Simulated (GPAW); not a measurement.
# AgCl (P2_1/m): the Cl K absorption edge, part 2 of 3

What does one-electron theory with a core hole give for the Cl K edge of AgCl (P2_1/m)?

GPAW 26.7.0; X-ray absorption from dipole matrix elements to empty bands, plane-wave PAW LDA.

So far. Step 2 (Ground state of the crystal): The mesh shows a gap of 0.55 eV, so the hole is first treated in a charged cell, without the excited electron. Step 3 (Spectrum without a core hole, Cl atom 3): Main maxima below 24 eV (height): 3.1 eV (1.97), 7.3 eV (2.39) and 17.4 eV (1.18). A K edge sees empty p states on the absorber.

### 5. Spectrum with FCH, Cl atom 3

The holes are 5.6 Å apart. In GPAW the data set carries the hole's charge, so charge=0 means a charged cell and charge=-1 a neutral one. The excited electron is left out and a uniform background balances the charge. After the field has converged, empty bands are computed with the density fixed and the dipole matrix elements are summed.

Contents of xas.py:

```python
import numpy as np
from ase import Atoms
from ase.parallel import parprint, paropen
from gpaw import GPAW, PW, FermiDirac, Mixer, MixerDif, setup_paths
from gpaw.test import gen
setup_paths.insert(0, '.')
gen('Cl', name='fch1s', xcname='LDA', corehole=(1, 0, 1), write_xml=True)
from gpaw.mpi import world
world.barrier()

atoms = Atoms('Ag4Cl4',
    cell=[[-3.926879, 4.003047, 0],
     [-3.926879, -4.003047, 0],
     [3.377724, 0, 5.572425]],
    scaled_positions=[[0.357969, 0.607969, 0.781919],
     [0.857969, 0.107969, 0.781919],
     [0.142031, 0.892031, 0.218081],
     [0.642031, 0.392031, 0.218081],
     [0.347547, 0.097547, 0.737436],
     [0.847547, 0.597547, 0.737436],
     [0.152453, 0.402453, 0.262564],
     [0.652453, 0.902453, 0.262564]],
    pbc=True)
atoms.calc = calc = GPAW(legacy_gpaw=True, mode=PW(430, force_complex_dtype=True), xc='LDA', setups={4: 'fch1s'},
    kpts={'size': (4, 4, 3), 'gamma': True}, occupations=FermiDirac(0.02),
    charge=0, mixer=Mixer(0.1, 5, 50), maxiter=150,
    convergence={'density': 0.0001, 'eigenstates': 1e-6}, txt='scf.txt')
energy = atoms.get_potential_energy() + calc.get_reference_energy()
ef = calc.get_fermi_level()
out = dict(energy=energy, fermi=ef, forces=atoms.get_forces().tolist())
parprint(f'all-electron energy {energy:.4f} eV, Fermi level {ef:.4f} eV')
ev = np.array([[calc.get_eigenvalues(k, s) for k in range(len(calc.get_ibz_k_points()))] for s in range(calc.get_number_of_spins())])
out['homo'], out['lumo'], out['counts'] = ev[ev < ef].max(), ev[ev > ef].min(), sorted(set((ev < ef).sum((0, 2)).tolist()))
out['filled'] = (ev[:, 0] < ef).sum(1).tolist()

from ase.units import Ha
from gpaw.xas import dipole_matrix_elements
nb = int(calc.get_number_of_electrons() / 2) + 107
top, nb = nb, nb + 8 + nb // 12
nscf = calc.fixed_density(kpts={'size': (5, 5, 4), 'gamma': True}, nbands=nb,
    convergence={'bands': top, 'eigenstates': 5e-3}, maxiter=60, txt='nscf.txt')
cell = atoms.cell.array
ops = [cell.T @ U.T @ np.linalg.inv(cell.T) for U in nscf.wfs.kd.symmetry.op_scc]
filled = [48]  # bands filled in the ground state, by spin
E = np.arange(-6, 34, 0.1)
fwhm = np.interp(E, [4, 25], [0.9, 3.5])
Y, X, zero, highest = 0, 0, 1e9, 1e9
for spin in range(nscf.get_number_of_spins()):
    wfs = nscf.wfs
    mine = wfs.bd.get_slice()  # this rank's bands
    A = dipole_matrix_elements(wfs.setups[4])
    eps = np.zeros((wfs.kd.nibzkpts, nb))
    d = np.zeros((3, A.shape[1], wfs.kd.nibzkpts, nb), complex)
    for kpt in wfs.kpt_u:
        if kpt.s == spin and 4 in kpt.P_ani:
            eps[kpt.k, mine] = kpt.eps_n * Ha
            d[:, :, kpt.k, mine] = (kpt.weight * wfs.nspins / 2) ** 0.5 * np.inner(A, kpt.P_ani[4])
    world.sum(eps)
    world.sum(d)
    T = np.einsum('amkn,bmkn->abkn', d, d.conj()).real
    T = sum(np.einsum('ai,ijkn,bj->abkn', R, T, R) for R in ops) / len(ops)
    empty = np.ones_like(eps, bool) & (np.arange(nb) >= filled[spin])
    zero, highest = min(zero, eps[empty].min()), min(highest, eps[:, top - 1].min())
    lines = [(eps, T, empty)] if spin == 0 else lines + [(eps, T, empty)]
for eps, T, empty in lines:
    f = np.einsum('aakn->akn', T).reshape(3, -1)
    x = eps.ravel() - zero
    w = np.interp(x, E, fwhm) / 2.35482
    g = np.exp(-0.5 * ((E[:, None] - x) / w) ** 2) / (w * (2 * np.pi) ** 0.5)
    Y = Y + (f * empty.ravel()) @ g.T
    X = X + (f * ~empty.ravel()) @ g.T
out.update(E=E.round(2).tolist(), xas=Y.tolist(), xes=X.tolist(), zero=zero, valid=highest - zero, nk=len(eps), nb=nb)
for i in range(0, len(E), 10):
    parprint(f'{E[i]:7.2f}', *(f'{v:10.3e}' for v in Y[:, i]))
import json
with paropen('out.json', 'w') as f:
    json.dump(out, f)
```

Started as:

```bash
$ OMP_NUM_THREADS=1 mpirun -n 4 gpaw python xas.py
```

Numbers of over 12 decimals in the logs are rounded to 6 here.

The program printed:

```text
Input parameters:
  convergence: {density: 0.0001,
                eigenstates: 1e-06}
  kpts: {gamma: True,
         size: (4, 4, 3)}
  maxiter: 150
  mixer: {backend: pulay,
          beta: 0.1,
          method: separate,
          nmaxold: 5,
          weight: 50}
  mode: {ecut: 430.0,
         force_complex_dtype: True,
         name: pw}
  occupations: {fixmagmom: False,
                name: fermi-dirac,
                width: 0.02}
  setups: {4: fch1s}

Initialize ...

[... PAW data sets ...]

Reference energy: -625098.578576  # eV

Spin-paired calculation

[... convergence settings ...]
Symmetries present (total): 1
  [... symmetry matrices ...]

48 k-points: 4 x 4 x 3 Monkhorst-Pack grid + [1/8,1/8,0.000000]
26 k-points in the irreducible part of the Brillouin zone
       k-points in crystal coordinates                weights
   0:     0.00000000    0.00000000    0.00000000          1/48
   1:     0.00000000    0.00000000    0.33333333          2/48
   2:     0.00000000    0.25000000   -0.33333333          2/48
   3:     0.00000000    0.25000000    0.00000000          2/48
   4:     0.00000000    0.25000000    0.33333333          2/48
   5:     0.00000000    0.50000000    0.00000000          1/48
   6:     0.00000000    0.50000000    0.33333333          2/48
   7:     0.25000000   -0.25000000   -0.33333333          2/48
   8:     0.25000000   -0.25000000    0.00000000          2/48
   9:     0.25000000   -0.25000000    0.33333333          2/48
          ...
  25:     0.50000000    0.50000000    0.33333333          2/48

Wave functions: Plane wave expansion
  Cutoff energy: 430.000 eV
  Number of coefficients (min, max): 3522, 3564
  Pulay-stress correction: 0.000000 eV/Ang^3 (de/decut=0.000000)
  Using FFTW library
  Wavefunction extrapolation:
    Improved wavefunction reuse through dual PAW basis

Occupation numbers: Fermi-Dirac:
  width: 0.0200  # eV

Eigensolver
   Davidson(niter=2)

Densities:
  Coarse grid: 27*27*32 grid
  Fine grid: 54*54*64 grid
  Total Charge: 1.000000

Density mixing:
  Method: separate
  Backend: pulay
  Linear mixing parameter: 0.1
  old densities: 5
  Width of damping distribution: 1.1
  Damping of long wavelength oscillations: 50

[... Hamiltonian set-up ...]
Number of atoms: 8
Number of atomic orbitals: 64
Number of bands in calculation: 62
Number of valence electrons: 96
Bands to converge: occupied

... initialized

Initializing position-dependent things.

Density initialized from atomic densities
Creating initial wave functions:
  62 bands from LCAO basis set

                    Ag
              Cl        Cl
                  Ag

              Ag
        Cl        Cl
            Ag

Atomic positions and initial magnetic moments

Positions:
   0 Ag    -1.152015   -1.000762    4.357185    ( 0.0000,  0.0000,  0.0000)
   1 Ag    -1.152015    3.002285    4.357185    ( 0.0000,  0.0000,  0.0000)
   2 Ag    -3.324019   -3.002285    1.215240    ( 0.0000,  0.0000,  0.0000)
   3 Ag    -3.324019    1.000762    1.215240    ( 0.0000,  0.0000,  0.0000)
   4 Cl     0.743025    1.000762    4.109307    ( 0.0000,  0.0000,  0.0000)
   5 Cl    -3.183854    1.000762    4.109307    ( 0.0000,  0.0000,  0.0000)
   6 Cl    -1.292180   -1.000762    1.463118    ( 0.0000,  0.0000,  0.0000)
   7 Cl    -5.219059   -1.000762    1.463118    ( 0.0000,  0.0000,  0.0000)

Unit cell:
           periodic     x           y           z      points  spacing
  1. axis:    yes   -3.926879    4.003047    0.000000    27     0.1906
  2. axis:    yes   -3.926879   -4.003047    0.000000    27     0.1906
  3. axis:    yes    3.377724    0.000000    5.572425    32     0.1741

  Lengths:   5.607563   5.607563   6.516206
  Angles:  111.284350 111.284350  91.100633

Effective grid spacing dv^(1/3) = 0.1958

iter:   1   -44.995378
iter:   2   -44.055773   -1.49  -1.49
iter:   3   -42.655043   -1.55  -1.56
iter:   4   -42.659902   -2.94  -1.77
iter:   5   -42.776613   -2.22  -1.76
iter:   6   -42.565722   -2.92  -1.88
iter:   7   -42.566833   -4.08  -2.23
iter:   8   -42.528961c  -3.19  -2.36
iter:   9   -42.527634c  -3.73  -2.81
iter:  10   -42.527381c  -4.59  -3.07
iter:  11   -42.527238c  -5.27  -3.40
iter:  12   -42.527232c  -6.09c -3.59
iter:  13   -42.527228c  -6.57c -3.65
iter:  14   -42.527210c  -6.33c -3.79
iter:  15   -42.527210c  -7.60c -4.26c

Converged after 15 iterations.

Dipole moment: (0.721538, 0.035707, 0.497529) |e|*Ang

Energy contributions relative to reference atoms: (reference = -625098.578576)

Kinetic:        -12.182472
Potential:       -9.209744
External:        +0.000000
XC:             -21.406158
Entropy (-ST):   -0.000136
Local:           +0.271232
SIC:             +0.000000
--------------------------
Free energy:    -42.527278
Extrapolated:   -42.527210

Showing only first 2 kpts
 Kpt  Band  Eigenvalues  Occupancy
  0    46      2.16929    2.00000
  0    47      2.27733    2.00000
  0    48      3.73685    0.02794
  0    49      5.78390    0.00000

  1    46      2.03681    2.00000
  1    47      2.25466    2.00000
  1    48      5.15656    0.00000
[...]
Fermi level: 3.65171

Gap: 0.181 eV
Transition (v -> c):
  (s=0, k=24, n=47, [0.50, 0.50, 0.00]) -> (s=0, k=0, n=48, [0.00, 0.00, 0.00])
Direct/indirect transitions are different
Direct gap: 1.460 eV
Transition at: (s=0, k=0, n=47, [0.00, 0.00, 0.00])

Forces in eV/Ang:
  0 Ag   -0.10355   -0.09834    0.10697
  1 Ag   -0.10355    0.09833    0.10698
  2 Ag    0.00302   -0.00001   -0.47354
  3 Ag   -0.14339    0.00000    0.69378
  4 Cl    0.20985    0.00002   -0.26091
  5 Cl   -0.11307   -0.00002    0.11499
  6 Cl    0.12036    0.05026   -0.13643
  7 Cl    0.12032   -0.05026   -0.13641
Scalar-relativistic atomic LDA calculation for Cl (Chlorine, Z=17)
Core hole in 1s state (1s occupation: 1.0)
450 radial gridpoints.
|------------------------------------------------|
|------------------------------------------------|
[... the atom generator's iteration count ...]

Energy contributions:
-------------------------
Kinetic:     +356.732518
XC:           -22.239746
Potential:   -690.338691
-------------------------
Total:       -355.845919

state      eigenvalue         ekin         rmax
-----------------------------------------------
1s^1.0 :  -107.726002   141.772241        0.059
2s^2.0 :   -10.972790    23.767707        0.349
2p^6.0 :    -8.968435    23.615349        0.282
3s^2.0 :    -1.303438     4.240034        1.185
3p^5.0 :    -0.820961     3.450540        1.257
-----------------------------------------------
(units: Bohr and Hartree)

Generating PAW setup
Kinetic energy of the core from tauc = 331.998599
Cutoffs:
rc(s)=1.500
rc(p)=1.500
rc(d)=1.500
rc(vbar)=1.350
rc(comp)=1.500
rc(nct)=1.500

Kinetic energy of the core states: 330.999752
Charge: 1.0
Core electrons: 9.0
Valence electrons: 7.0
Pseudo-core charge: 0.090694
Shape function alpha=4.444
Pseudo-electron charge 7.494753
state    eigenvalue         norm
--------------------------------
3s(2) :    -1.303438     1.198160
*s    :    -0.303438
3p(5) :    -0.820961     1.001548
*p    :     0.179039
*d    :     0.000000
--------------------------------

Diagonalizing with gridspacing h=0.050

state   all-electron     PAW
-------------------------------
3s:      -1.303438    -1.304343
3p:      -0.820961    -0.822054
*d:                   -0.151956
*f:                   -0.015229
-------------------------------
all-electron energy -625141.1058 eV, Fermi level 3.6517 eV
[...]
31.00  1.513e-06  1.681e-06  1.618e-06
  32.00  1.486e-06  1.553e-06  1.618e-06
  33.00  1.518e-06  1.491e-06  1.646e-06
```

Wall time 98 s (4 MPI ranks of Intel Xeon Platinum 8375C at 2.90GHz (Ice Lake), shared host); peak memory 0.49 GiB; 6.5 min of CPU time.

The Cl K spectrum, Cl atom 3, full core hole (charged cell) (energy from the lowest empty level; intensity scaled to a mean of 1 over the first 20 eV; polarised curves are means over the symmetry-equivalent atoms):

| E (eV) | isotropic | ε ∥ x | ε ∥ y | ε ∥ z |
| --- | --- | --- | --- | --- |
| -2.0 | 0.00 | 0.00 | 0.00 | 0.00 |
| -1.5 | 0.00 | 0.00 | 0.00 | 0.00 |
| -1.0 | 0.00 | 0.00 | 0.00 | 0.00 |
| -0.5 | 0.00 | 0.00 | 0.00 | 0.00 |
| 0.0 | 0.01 | 0.01 | 0.01 | 0.01 |
| 0.5 | 0.05 | 0.05 | 0.05 | 0.05 |
| 1.0 | 0.11 | 0.12 | 0.11 | 0.11 |
| 1.5 | 0.29 | 0.33 | 0.29 | 0.24 |
| 2.0 | 0.79 | 0.97 | 0.82 | 0.58 |
| 2.5 | 1.26 | 1.51 | 1.22 | 1.06 |
| 3.0 | 1.47 | 1.52 | 1.35 | 1.55 |
| 3.5 | 1.27 | 1.03 | 1.21 | 1.56 |
| 4.0 | 0.87 | 0.53 | 0.84 | 1.24 |
| 4.5 | 0.66 | 0.49 | 0.73 | 0.76 |
| 5.0 | 0.90 | 0.86 | 1.04 | 0.78 |
| 5.5 | 1.34 | 1.35 | 1.45 | 1.21 |
| 6.0 | 1.88 | 2.00 | 2.07 | 1.57 |
| 6.5 | 2.36 | 2.61 | 2.69 | 1.80 |
| 7.0 | 2.41 | 2.61 | 2.67 | 1.95 |
| 7.5 | 1.94 | 2.06 | 2.03 | 1.74 |
| 8.0 | 1.33 | 1.38 | 1.25 | 1.38 |
| 8.5 | 0.91 | 0.83 | 0.72 | 1.16 |
| 9.0 | 0.68 | 0.55 | 0.50 | 0.99 |
| 9.5 | 0.57 | 0.45 | 0.42 | 0.83 |
| 10.0 | 0.52 | 0.44 | 0.40 | 0.71 |
| 10.5 | 0.51 | 0.48 | 0.40 | 0.65 |
| 11.0 | 0.49 | 0.48 | 0.40 | 0.59 |
| 11.5 | 0.45 | 0.44 | 0.39 | 0.53 |
| 12.0 | 0.42 | 0.40 | 0.38 | 0.48 |
| 12.5 | 0.43 | 0.41 | 0.41 | 0.46 |
| 13.0 | 0.48 | 0.49 | 0.48 | 0.48 |
| 13.5 | 0.59 | 0.63 | 0.59 | 0.53 |
| 14.0 | 0.72 | 0.80 | 0.75 | 0.61 |
| 14.5 | 0.88 | 0.98 | 0.94 | 0.73 |
| 15.0 | 1.04 | 1.13 | 1.12 | 0.88 |
| 15.5 | 1.18 | 1.22 | 1.28 | 1.05 |
| 16.0 | 1.29 | 1.28 | 1.38 | 1.22 |
| 16.5 | 1.37 | 1.32 | 1.43 | 1.36 |
| 17.0 | 1.41 | 1.34 | 1.44 | 1.44 |
| 17.5 | 1.40 | 1.34 | 1.39 | 1.45 |
| 18.0 | 1.35 | 1.31 | 1.33 | 1.40 |
| 18.5 | 1.28 | 1.25 | 1.27 | 1.31 |
| 19.0 | 1.22 | 1.19 | 1.22 | 1.24 |
| 19.5 | 1.19 | 1.15 | 1.21 | 1.21 |
| 20.0 | 1.19 | 1.14 | 1.22 | 1.22 |
| 20.5 | 1.21 | 1.16 | 1.23 | 1.24 |
| 21.0 | 1.22 | 1.18 | 1.22 | 1.26 |
| 21.5 | 1.22 | 1.20 | 1.19 | 1.26 |
| 22.0 | 1.20 | 1.21 | 1.15 | 1.25 |
| 22.5 | 1.19 | 1.22 | 1.12 | 1.23 |
| 23.0 | 1.18 | 1.24 | 1.11 | 1.21 |
| 23.5 | 1.20 | 1.26 | 1.12 | 1.21 |
| 24.0 | 1.23 | 1.29 | 1.17 | 1.23 |
| 24.5 | 1.29 | 1.35 | 1.25 | 1.27 |
| 25.0 | 1.37 | 1.42 | 1.34 | 1.34 |
| 25.5 | 1.45 | 1.51 | 1.44 | 1.41 |
| 26.0 | 1.53 | 1.59 | 1.53 | 1.47 |
| 26.5 | 1.58 | 1.64 | 1.59 | 1.52 |
| 27.0 | 1.60 | 1.65 | 1.63 | 1.53 |
| 27.5 | 1.58 | 1.62 | 1.63 | 1.51 |
| 28.0 | 1.52 | 1.53 | 1.59 | 1.45 |
| 28.5 | 1.44 | 1.43 | 1.53 | 1.37 |
| 29.0 | 1.34 | 1.31 | 1.44 | 1.28 |
| 29.5 | 1.25 | 1.20 | 1.35 | 1.20 |
| 30.0 | 1.17 | 1.11 | 1.27 | 1.14 |
| 30.5 | 1.11 | 1.05 | 1.19 | 1.10 |
| 31.0 | 1.07 | 1.01 | 1.12 | 1.08 |
| 31.5 | 1.05 | 1.00 | 1.08 | 1.08 |
| 32.0 | 1.04 | 0.99 | 1.04 | 1.08 |

Main maxima below 24 eV (height): 3.0 eV (1.47), 6.8 eV (2.46) and 17.1 eV (1.41). 

The hole costs E(hole) − E(ground) = 2820.38 eV, and the lowest empty level of the hole cell on the spectrum's mesh lies at 3.74 eV, which puts the zero at 2824.12 eV. One term is added: -17.80 eV, since the hole is spin-paired here and a spin-polarised one costs that much less in the free atom (computed apart). The photon energy is then 2806.32 eV. The functional and the charged cell's background leave an error in such absolute values: in the free atom LDA prices this hole 9.7 eV below PBE (computed apart), and PBE is itself good to a few eV.

### 6. Spectrum with HCH, Cl atom 3

The holes are 5.6 Å apart. The data set carries half a charge, which charge=0 leaves uncompensated but for the background. Half a hole is Slater's transition state, a compromise that weakens the attraction. After the field has converged, empty bands are computed with the density fixed and the dipole matrix elements are summed.

Changed against the first core-hole run: core hole from full to half.

xas.py: that of step 5 with these lines changed.

```diff
@@ -6,3 +6,3 @@
 setup_paths.insert(0, '.')
-gen('Cl', name='fch1s', xcname='LDA', corehole=(1, 0, 1), write_xml=True)
+gen('Cl', name='hch1s', xcname='LDA', corehole=(1, 0, 0.5), write_xml=True)
 from gpaw.mpi import world
@@ -23,3 +23,3 @@
     pbc=True)
-atoms.calc = calc = GPAW(legacy_gpaw=True, mode=PW(430, force_complex_dtype=True), xc='LDA', setups={4: 'fch1s'},
+atoms.calc = calc = GPAW(legacy_gpaw=True, mode=PW(430, force_complex_dtype=True), xc='LDA', setups={4: 'hch1s'},
     kpts={'size': (4, 4, 3), 'gamma': True}, occupations=FermiDirac(0.02),
```

The program printed:

```text
Input parameters:
  convergence: {density: 0.0001,
                eigenstates: 1e-06}
  kpts: {gamma: True,
         size: (4, 4, 3)}
  maxiter: 150
  mixer: {backend: pulay,
          beta: 0.1,
          method: separate,
          nmaxold: 5,
          weight: 50}
  mode: {ecut: 430.0,
         force_complex_dtype: True,
         name: pw}
  occupations: {fixmagmom: False,
                name: fermi-dirac,
[...]
*p    :     0.446985
*d    :     0.000000
--------------------------------

Diagonalizing with gridspacing h=0.050

state   all-electron     PAW
-------------------------------
3s:      -1.016569    -1.017370
3p:      -0.553015    -0.553825
*d:                   -0.016623
*f:                    0.032295
-------------------------------
all-electron energy -626573.6802 eV, Fermi level 3.6061 eV
[...]
32.00  1.670e-06  1.786e-06  1.785e-06
  33.00  1.675e-06  1.684e-06  1.813e-06
[key lines of the parts left out:]
Converged after 13 iterations.
Dipole moment: (0.325193, 0.021629, 0.220062) |e|*Ang
Free energy:    -33.288598
Fermi level: 3.60608
```

Wall time 94 s (4 MPI ranks); peak memory 0.48 GiB.

| E (eV) | first run | this run |
| --- | --- | --- |
| -2.0 | 0.00 | 0.00 |
| -1.0 | 0.00 | 0.00 |
| 0.0 | 0.01 | 0.01 |
| 1.0 | 0.11 | 0.14 |
| 2.0 | 0.79 | 0.81 |
| 3.0 | 1.47 | 1.76 |
| 4.0 | 0.87 | 0.98 |
| 5.0 | 0.90 | 0.83 |
| 6.0 | 1.88 | 1.64 |
| 7.0 | 2.41 | 2.41 |
| 8.0 | 1.33 | 1.69 |
| 9.0 | 0.68 | 0.87 |
| 10.0 | 0.52 | 0.60 |
| 11.0 | 0.49 | 0.56 |
| 12.0 | 0.42 | 0.44 |
| 13.0 | 0.48 | 0.44 |
| 14.0 | 0.72 | 0.60 |
| 15.0 | 1.04 | 0.88 |
| 16.0 | 1.29 | 1.14 |
| 17.0 | 1.41 | 1.28 |
| 18.0 | 1.35 | 1.24 |
| 19.0 | 1.22 | 1.12 |
| 20.0 | 1.19 | 1.09 |
| 21.0 | 1.22 | 1.11 |
| 22.0 | 1.20 | 1.10 |
| 23.0 | 1.18 | 1.07 |
| 24.0 | 1.23 | 1.10 |
| 25.0 | 1.37 | 1.21 |
| 26.0 | 1.53 | 1.38 |
| 27.0 | 1.60 | 1.50 |
| 28.0 | 1.52 | 1.48 |
| 29.0 | 1.34 | 1.33 |
| 30.0 | 1.17 | 1.17 |
| 31.0 | 1.07 | 1.06 |
| 32.0 | 1.04 | 1.01 |

The scaled spectrum changes by 13 % r.m.s. The highest intensity below 16 eV goes from 6.8 eV (2.46) to 7.1 eV (2.42).

### 7. Supercell without a hole, the energy reference

The cutoff changes for the next run, so it gets a reference energy of its own.

Contents of scf.py:

```python
import numpy as np
from ase import Atoms
from ase.parallel import parprint, paropen
from gpaw import GPAW, PW, FermiDirac, Mixer, MixerDif, setup_paths
from gpaw.test import gen
setup_paths.insert(0, '.')
gen('Cl', name='nch1s', xcname='LDA', corehole=(1, 0, 0), write_xml=True)
from gpaw.mpi import world
world.barrier()

atoms = Atoms('Ag4Cl4',
    cell=[[-3.926879, 4.003047, 0],
     [-3.926879, -4.003047, 0],
     [3.377724, 0, 5.572425]],
    scaled_positions=[[0.357969, 0.607969, 0.781919],
     [0.857969, 0.107969, 0.781919],
     [0.142031, 0.892031, 0.218081],
     [0.642031, 0.392031, 0.218081],
     [0.347547, 0.097547, 0.737436],
     [0.847547, 0.597547, 0.737436],
     [0.152453, 0.402453, 0.262564],
     [0.652453, 0.902453, 0.262564]],
    pbc=True)
atoms.calc = calc = GPAW(legacy_gpaw=True, mode=PW(160, force_complex_dtype=True), xc='LDA', setups={4: 'nch1s'},
    kpts={'size': (4, 4, 3), 'gamma': True}, occupations=FermiDirac(0.02),
    charge=0, mixer=Mixer(0.1, 5, 50), maxiter=150,
    convergence={'density': 0.0001, 'eigenstates': 1e-6}, txt='scf.txt')
energy = atoms.get_potential_energy() + calc.get_reference_energy()
ef = calc.get_fermi_level()
out = dict(energy=energy, fermi=ef, forces=atoms.get_forces().tolist())
parprint(f'all-electron energy {energy:.4f} eV, Fermi level {ef:.4f} eV')
ev = np.array([[calc.get_eigenvalues(k, s) for k in range(len(calc.get_ibz_k_points()))] for s in range(calc.get_number_of_spins())])
out['homo'], out['lumo'], out['counts'] = ev[ev < ef].max(), ev[ev > ef].min(), sorted(set((ev < ef).sum((0, 2)).tolist()))
out['filled'] = (ev[:, 0] < ef).sum(1).tolist()
import json
with paropen('out.json', 'w') as f:
    json.dump(out, f)
```

Started as:

```bash
$ OMP_NUM_THREADS=1 mpirun -n 4 gpaw python scf.py
```

The program printed:

```text
Input parameters:
  convergence: {density: 0.0001,
                eigenstates: 1e-06}
  kpts: {gamma: True,
         size: (4, 4, 3)}
  maxiter: 150
  mixer: {backend: pulay,
          beta: 0.1,
          method: separate,
          nmaxold: 5,
          weight: 50}
  mode: {ecut: 160.0,
         force_complex_dtype: True,
         name: pw}
  occupations: {fixmagmom: False,
                name: fermi-dirac,
[...]
3s(2) :    -0.760282     1.143215
*s    :     0.239718
3p(5) :    -0.319739     1.008389
*p    :     0.680261
*d    :     0.000000
--------------------------------

Diagonalizing with gridspacing h=0.050

state   all-electron     PAW
-------------------------------
3s:      -0.760282    -0.760987
3p:      -0.319739    -0.320416
*d:                    0.046341
*f:                    0.076040
-------------------------------
all-electron energy -627941.4265 eV, Fermi level 3.5262 eV
[key lines of the parts left out:]
Converged after 11 iterations.
Dipole moment: (-0.000000, 0.000000, -0.000000) |e|*Ang
Free energy:     -6.778938
Fermi level: 3.52615
```

Run time: 8.7 s. Hardware: 4 MPI ranks; peak memory 0.19 GiB.

The run finished; it serves as a test, and its numbers are not taken as the result.

(Continued in part 3 of 3.)

[Banner, clock and machine lines of the logs are left out without a mark of their own.]

[Logs are printed without paths, hosts, clocks, repeated set-up lines and the standing remarks that a program may print on its own settings, such as how far it seeks lower states.]

[Hosts, paths, dates, database ids (printed as entryN), source tags and the programs' standing remarks are cut or masked in the printed files.]

[Lists of maxima count a maximum above −3 eV only where it reaches 4 % of the highest in the window and stands out from its surroundings by 2 % of it (1.5 % where it reaches 55 %); shoulders and weaker maxima are passed over, and of the rest the first, up to two pre-edge ones and the few strongest are named.]
